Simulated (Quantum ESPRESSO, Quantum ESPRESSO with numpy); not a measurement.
# LiF: Seebeck coefficient, 600 K against p-type doping, fitted and tested on a withheld row

System: LiF, 2 Li and 2 F in the cell, space group P6_3mc. Cell as run: a = 3.029, b = 3.029, c = 4.649 Å, angles 90.0, 90.0, 120.0°, 4 atoms. From the study “Band extrema and thermoelectric coefficients of LiF”.

Method: DFT LDA, scalar-relativistic, plane waves, PseudoDojo stringent norm-conserving pseudopotentials (Quantum ESPRESSO 7.5). Settings shared by all rows: cutoff 96 Ry. Semilocal functionals usually give gaps that are too small, and light masses that are too light along with them.

Mean of the diagonal.

Computed values, one withheld:

```
p-type doping (cm⁻³)  Seebeck coefficient, 600 K (μV/K)
            1.000e17                                  ?
            1.000e18                              782.4
            3.000e18                              687.8
            1.000e19                              584.2
            3.000e19                              490.0
            1.000e20                              387.9
            3.000e20                              297.9
            1.000e21                              209.3
```

Q: Choose a law, fit it, and give the withheld Seebeck coefficient, 600 K (p-type doping = 1.000e17 cm⁻³).

**Law.** For a non-degenerate semiconductor the Seebeck coefficient moves by (k/e) ln 10 = 198 μV/K for each decade of carriers, a straight line in log10 n. Only rows with |S| over 200 μV/K (a picked bound, near the onset of degeneracy) and past any maximum of |S| are used. In symbols, S = c0 + c1 log10 n, with Seebeck coefficient, 600 K in μV/K.

**Fit.** Least squares on 7 rows: the means are 19.4901 for log10 n and 491.357 for the value; the sums about the means are Sxx = 7.00091 and Sxy = -1347.74. So c1 = Sxy/Sxx = -192.509 and c0 = 491.357 − c1 × 19.4901 = 4243.38.

```
p-type doping (cm⁻³)  log10 n  computed     fit  computed − fit
            1.000e18       18     782.4  778.22            4.18
            3.000e18   18.477     687.8  686.39            1.41
            1.000e19       19     584.2  585.71           -1.51
            3.000e19   19.477     490.0  493.88           -3.88
            1.000e20       20     387.9  393.20           -5.30
            3.000e20   20.477     297.9  301.37           -3.47
            1.000e21       21     209.3  200.69            8.61
```

The slope is -193 μV/K a decade, 97 % of the non-degenerate 198.

**Prediction.** At p-type doping = 1.000e17 cm⁻³, log10 n = 17, so the law predicts 970.73 μV/K. The computed value is 980.8 μV/K, 10.07 above the prediction (1.0 % of it). The row lies beyond the fitted rows, so this is an extrapolation. The miss is 2.2 times the rms residual of the fit, 4.65.

Measured cost of this study's runs, whether or not they are used above (Quantum ESPRESSO's pw.x, LDA, LiF, 4 atoms, cutoff 96 Ry), all on 4 MPI ranks of Arm Neoverse V1, shared host:

| run | k-mesh | dense mesh | runs | wall time |
| --- | --- | --- | --- | --- |
| SCF | 6×6×4 | – | 1 | 5.3 s |
| cell relaxation | 9×9×4 | – | 1 | 83 s |
| SCF | 9×9×4 | – | 1 | 7.2 s |
| states at fixed density | 24×24×12 | 24×24×12 | 1 | 50 s |
| bands at fixed density | – | – | 2 | 9.8 to 15 s each |

Each time is that of one step. Some steps read the files of earlier runs, which need not all be listed here.

[Launcher and loader lines and one remark on files are left out of these logs.]

[Logs are printed without paths, hosts, clocks, repeated set-up lines and the standing remarks that a program may print on its own settings, such as how far it seeks lower states.]

[Hosts, paths, dates, database ids (printed as entryN), source tags and the programs' standing remarks are cut or masked in the printed files.]
